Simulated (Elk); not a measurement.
**C: what the settings do to the optical spectrum**

Aim: to see which settings the spectrum of C depends on, and what each costs.

Method: DFT, PBE, all-electron APW+lo, Dirac cores, scalar-relativistic bands, independent-particle optical response without local fields, in Elk 11.2.3 (patched build).

**1. The starting structure**

It takes space group Fd-3m (No. 227, cubic). The conventional cell has a = 3.567 Å, b = 3.567 Å, c = 3.567 Å, α = 90.00°, β = 90.00°, γ = 90.00°. C has 4 C at 1.54 Å nearest.

As a file:

```cif
data_structure
_symmetry_space_group_name_H-M 'Fd-3m:1'
_symmetry_Int_Tables_number 227
_cell_length_a 3.5667
_cell_length_b 3.5667
_cell_length_c 3.5667
_cell_angle_alpha 90.000
_cell_angle_beta 90.000
_cell_angle_gamma 90.000
_cell_volume 45.37
loop_
_atom_site_label
_atom_site_type_symbol
_atom_site_symmetry_multiplicity
_atom_site_Wyckoff_symbol
_atom_site_fract_x
_atom_site_fract_y
_atom_site_fract_z
_atom_site_occupancy
C1 C 8 a 0.25000 0.25000 0.25000 1
```

**2. Ground state**

The self-consistent density comes first; it also tells whether there is a gap, which decides the occupations and the need for a Drude term.

This step: DFT, PBE, all-electron APW+lo, Dirac cores, scalar-relativistic bands, ground state (Elk 11.2.3 (patched build)).

The input, elk.in:

```
tasks
  0
  120

xctype
  20

nempty
  14

lorbcnd
  .true.

rgkmax
  7.0

swidth
  0.0018375

maxscl
  100

epsengy
  1e-05

sppath
  './'

avec
  0.000000000000 3.370080878874 3.370080878874
  3.370080878874 0.000000000000 3.370080878874
  3.370080878874 3.370080878874 0.000000000000

atoms
  1
  'C.in'
  2
  0.750000000000 0.750000000000 0.750000000000   0.000 0.000 0.000
  0.500000000000 0.500000000000 0.500000000000   0.000 0.000 0.000

ngridk
  17 17 17
```

The run is started by

```console
> OMP_NUM_THREADS=4 elk
```

Numbers of over 12 decimals in the logs are rounded to 6 here.

Log:

```text
┌─────────────────────────┐
│ Elk code version 11.2.3 │
└─────────────────────────┘

All units are atomic (Hartree, Bohr, etc.)

┌─────────────────────────────────────────────────┐
│ Ground-state run starting from atomic densities │
└─────────────────────────────────────────────────┘

Lattice vectors :
   0.000000000       3.370080879       3.370080879
   3.370080879       0.000000000       3.370080879
   3.370080879       3.370080879       0.000000000

Reciprocal lattice vectors :
 -0.9322009668      0.9322009668      0.9322009668
[...]
at k-point 1

Charges :
 core                        :    4.000000000
 valence                     :    8.000000000
 interstitial                :    3.210707029
 muffin-tins (core leakage)
  species : 1 (C)
   atom 1                    :    4.394646486     (  0.8936426607E-04)
   atom 2                    :    4.394646486     (  0.8936426607E-04)
 total in muffin-tins        :    8.789292971
 total calculated charge     :    11.99989692
 total charge                :    12.00000000
 error                       :   0.1030828588E-03

┌──────────────────────────────┐
│ Self-consistent loop stopped │
└──────────────────────────────┘

Wrote STATE.OUT
[key lines of the parts left out:]
total energy                :     -76.197691179908
```

Elapsed: 12 s, on 4 threads of Arm Neoverse V2, shared host; peak memory 0.1 GiB; 45 s of CPU time.

This step gave:

```
total energy           : -76.20 Ha
Fermi energy           : 12.57 eV
DOS at the Fermi level : 2.00e-9 states/eV/cell
gap on the k-mesh      : 4.149 eV
direct gap on the mesh : 5.601 eV
```

There is a gap, 4.15 eV on this mesh (points off the mesh can give less), so no carriers' term is needed.

**3. Independent particles**

With the density converged, the vertical transitions are summed over the zone.

This step: DFT, PBE, all-electron APW+lo, Dirac cores, scalar-relativistic bands, independent-particle optical response without local fields (Elk 11.2.3 (patched build)).

elk.in, as its differences from that of step 2:

```diff
@@ -1,4 +1,6 @@
 tasks
-  0
-  120
+  121
+
+optcomp
+  1 1
 
@@ -17,9 +19,7 @@
 swidth
-  0.0018375
+  0.0073499
 
-maxscl
-  100
-
-epsengy
-  1e-05
+wplot
+  400 100 0
+  0.0 0.80849
```

The run is started by

```console
> OMP_NUM_THREADS=4 elk
```

Log:

```text
┌─────────────────────────────────┐
│ Elk code version 11.2.3 started │
└─────────────────────────────────┘

Info(readinput): the functional depends on the density's gradient
 muffin-tin radial points multiplied by    2.00000
 (not where nrmtscf is given)

┌────────────────────┐
│ Current task : 121 │
└────────────────────┘
Info(checkmt): changed muffin-tin radius of species 1 (C) from   1.8000 to   1.4343

Info(findsymcrys): atomic basis shift (lattice) :
  0.3750000000      0.3750000000      0.3750000000
See GEOMETRY.OUT for new atomic positions

Info(dielectric):
 dielectric tensor written to EPSILON_ij.OUT
 optical conductivity written to SIGMA_ij.OUT
 for components
  i = 1, j = 1

┌──────────────────┐
│ Elk code stopped │
└──────────────────┘
```

It took 3.7 s on 4 threads; peak memory 0.04 GiB; 15 s of CPU time.

This step gave:

- electronic dielectric constant ε∞, mean over x, y and z (by symmetry where fewer were run): 5.872
- main peak of Im epsilon, first axis: 11.08 eV

The Im ε, E ∥ x has structure finer than the step of the table below, so its rows give means over 1 eV, whole bins alone (the curve runs from 0 to 21.9 eV). Peaks (eV: height): 11.1: 20.5, 11.7: 19.5.

Values under the direct gap are tails of Lorentzian lines. Table of Im ε, E ∥ x by photon energy; means over each step:

photon energy (eV), Im ε, E ∥ x and a bar:
```
        1        0.0 
        2        0.0 
        3        0.1 
        4        0.1 
        5        0.3 #
        6        1.6 ###
        7        3.1 ######
        8        4.0 #######
        9        5.3 ##########
       10        8.1 ###############
       11       16.0 ##############################
       12       13.4 #########################
       13        6.7 #############
       14        6.4 ############
       15        3.8 #######
       16        3.6 #######
       17        2.6 #####
       18        1.6 ###
       19        1.6 ###
       20        1.0 ##
       21        0.8 #
```

**4. RPA with local fields**

The induced potential is part of this response.

This step: DFT, PBE, all-electron APW+lo, Dirac cores, scalar-relativistic bands, RPA, optical limit (Elk 11.2.3 (patched build)).

elk.in, as its differences from that of step 3:

```diff
@@ -1,3 +1,9 @@
 tasks
-  121
+  320
+
+fxctype
+  1
+
+gmaxrf
+  2.2
```

The run is started by

```console
> OMP_NUM_THREADS=4 elk
```

Log:

```text
┌─────────────────────────────────┐
│ Elk code version 11.2.3 started │
└─────────────────────────────────┘

Info(readinput): the functional depends on the density's gradient
 muffin-tin radial points multiplied by    2.00000
 (not where nrmtscf is given)

┌────────────────────┐
│ Current task : 320 │
└────────────────────┘
Info(checkmt): changed muffin-tin radius of species 1 (C) from   1.8000 to   1.4343

Info(findsymcrys): atomic basis shift (lattice) :
  0.3750000000      0.3750000000      0.3750000000
See GEOMETRY.OUT for new atomic positions

Warning(linengy): could not find 1 linearisation energies in s.c. loop 1

Info(tddftlr):
 Dielectric tensor written to EPSILON_TDDFT_ij.OUT
 Inverse written to EPSINV_TDDFT_ij.OUT
 Macroscopic part written to EPSM_TDDFT_ij.OUT
 for components
  i = 1, j = 1

 Faraday angle parameters Δδ and Δβ written to FARADAY.OUT
 MOKE Kerr angle written to KERR_TDDFT.OUT
 Magnetic linear dichroism (MLD) spectrum written to MLD.OUT

 Note that the q-vector is zero and therefore the head of the
 tensor is a 3 × 3 matrix and the wings are 3 × ngrf matrices

┌──────────────────┐
│ Elk code stopped │
└──────────────────┘
```

Wall time 89 s (4 threads); peak memory 0.04 GiB.

Numbers from this step:

| Property | Result |
| --- | --- |
| electronic dielectric constant ε∞, mean over x, y and z (by symmetry where fewer were run) | 5.715 |
| main peak of Im epsilon, first axis | 11.09 eV |

The runs together. Im ε against photon energy; read off at these points:

```csv
photon energy (eV),base run,RPA with local fields
0.00,0,-
0.50,0.00892,0.00853
1.00,0.0182,0.0174
1.50,0.0282,0.0269
2.00,0.0394,0.0376
2.50,0.0526,0.0501
3.00,0.0687,0.0655
3.50,0.0897,0.0854
4.00,0.119,0.113
4.50,0.166,0.158
5.00,0.262,0.247
5.50,0.634,0.597
6.00,2.12,1.99
6.50,2.39,2.24
7.00,2.80,2.62
7.50,3.45,3.25
8.00,3.81,3.55
8.50,4.67,4.41
9.00,5.38,5.04
9.50,6.22,5.87
10.00,7.47,6.99
10.50,10.7,10.1
11.00,19.5,18.4
11.11,20.5,19.6
11.50,16.9,16.4
11.72,19.5,19.4
12.00,13.1,13.4
12.50,6.77,6.76
13.00,6.27,6.19
13.50,8.35,8.35
13.59,8.53,8.56
14.00,5.99,6.03
14.50,4.65,4.65
15.00,3.65,3.62
15.50,3.73,3.72
16.00,3.63,3.63
16.50,3.34,3.35
17.00,2.53,2.59
17.50,2.04,2.06
18.00,1.55,1.56
18.50,1.51,1.51
19.00,1.73,1.74
19.50,1.26,1.27
20.00,1.08,1.08
20.50,0.784,0.780
21.00,0.732,0.715
21.50,1.05,1.02
```

ε∞ goes from 5.87 to 5.71 and the main peak stays at 11.1 eV, at 6.3 times the base run's time with the bands' step included (this step alone took 89 s, against 3.7 s).

**5. ALDA kernel**

The adiabatic LDA kernel adds short-range exchange and correlation to the response; in crystals it binds no excitons.

This step: DFT, PBE, all-electron APW+lo, Dirac cores, scalar-relativistic bands, linear-response TDDFT with the ALDA kernel, optical limit (Elk 11.2.3 (patched build)).

elk.in, as its differences from that of step 4:

```diff
@@ -4,3 +4,3 @@
 fxctype
-  1
+  3
```

The run is started by

```console
> OMP_NUM_THREADS=4 elk
```

Log:

```text
┌─────────────────────────────────┐
│ Elk code version 11.2.3 started │
└─────────────────────────────────┘

Info(readinput): the functional depends on the density's gradient
 muffin-tin radial points multiplied by    2.00000
 (not where nrmtscf is given)

┌────────────────────┐
│ Current task : 320 │
└────────────────────┘
Info(checkmt): changed muffin-tin radius of species 1 (C) from   1.8000 to   1.4343

Info(findsymcrys): atomic basis shift (lattice) :
  0.3750000000      0.3750000000      0.3750000000
See GEOMETRY.OUT for new atomic positions

Warning(linengy): could not find 1 linearisation energies in s.c. loop 1

Info(tddftlr):
 Dielectric tensor written to EPSILON_TDDFT_ij.OUT
 Inverse written to EPSINV_TDDFT_ij.OUT
 Macroscopic part written to EPSM_TDDFT_ij.OUT
 for components
  i = 1, j = 1

 Faraday angle parameters Δδ and Δβ written to FARADAY.OUT
 MOKE Kerr angle written to KERR_TDDFT.OUT
 Magnetic linear dichroism (MLD) spectrum written to MLD.OUT

 Note that the q-vector is zero and therefore the head of the
 tensor is a 3 × 3 matrix and the wings are 3 × ngrf matrices

┌──────────────────┐
│ Elk code stopped │
└──────────────────┘
```

The job ended after 89 s (4 threads; peak memory 0.04 GiB; 5.5 min of CPU time).

Numbers from this step:

| Item | Value |
| --- | --- |
| electronic dielectric constant ε∞, mean over x, y and z (by symmetry where fewer were run) | 5.763 |

The Im ε has structure finer than the step of the table below, so its rows give means over 1 eV, whole bins alone (the curve runs from 0.0550 to 21.9 eV). Peaks (eV: height): RPA with local fields 11.1: 19.6, 11.7: 19.5, 13.6: 8.57; ALDA kernel 11.1: 19.9, 11.7: 19.5, 13.6: 8.57.

The runs together. The Im ε by photon energy; means over each step:

```csv
photon energy (eV),RPA with local fields,ALDA kernel
1,0.0175,0.0178
2,0.0379,0.0385
3,0.0663,0.0673
4,0.116,0.118
5,0.285,0.290
6,1.53,1.56
7,2.88,2.94
8,3.77,3.85
9,5.01,5.11
10,7.59,7.74
11,15.3,15.5
12,13.4,13.4
13,6.67,6.69
14,6.48,6.48
15,3.77,3.78
16,3.63,3.63
17,2.62,2.62
18,1.64,1.64
19,1.61,1.61
20,1.05,1.05
21,0.799,0.805
```

Against “RPA with local fields”: ε∞ goes from 5.71 to 5.76 and the main peak stays at 11.1 eV, at about the same cost with the bands' step included (this step alone took 89 s, against 89 s).

**6. Cost and result**

Times include the step that made the bands; memory is that of the last step alone.

Times are for 4 threads of Arm Neoverse V2, shared host. The runs compared:

```csv
no.,run,"electronic dielectric constant ε∞, mean over x, y and z (by symmetry where fewer were run)","main peak of Im epsilon, first axis (eV)",time,memory (GiB)
1,independent particles,5.872,11.08,16 s,0.04
2,RPA with local fields,5.715,11.09,1.7 min,0.04
3,ALDA kernel,5.763,11.09,1.7 min,0.04
```

**7. What came out**

| Quantity | Value |
| --- | --- |
| electronic dielectric constant ε∞, mean over x, y and z (by symmetry where fewer were run) (independent particles) | 5.87 |
| main peak of Im epsilon, first axis | 11.1 eV |

ε∞ moves most in “RPA with local fields” (-3 %) and “ALDA kernel, local fields included” (-2 %). On the mesh the gap is 4.15 eV and the least direct gap 5.60 eV, so on this mesh the band edges lie at different points. Across the runs of step 6 the electronic dielectric constant ε∞, mean over x, y and z (by symmetry where fewer were run) runs from 5.71 (RPA with local fields) to 5.87 (independent particles), while the wall time spans a factor of 6.3. In the base spectrum excitons and phonon-assisted transitions are missing, and so are local fields; PBE gaps are as a rule too small, which pulls the onset down and ε∞ up. The sum runs over mesh points, so small or evenly spaced maxima can still be ripples of the mesh.

[Machine, clock and banner lines and Python warnings are left out of the logs.]

[Logs are printed without paths, hosts, clocks, repeated set-up lines and the standing remarks that a program may print on its own settings, such as how far it seeks lower states.]

[Hosts, paths, dates, database ids (printed as entryN), source tags and the programs' standing remarks are cut or masked in the printed files.]
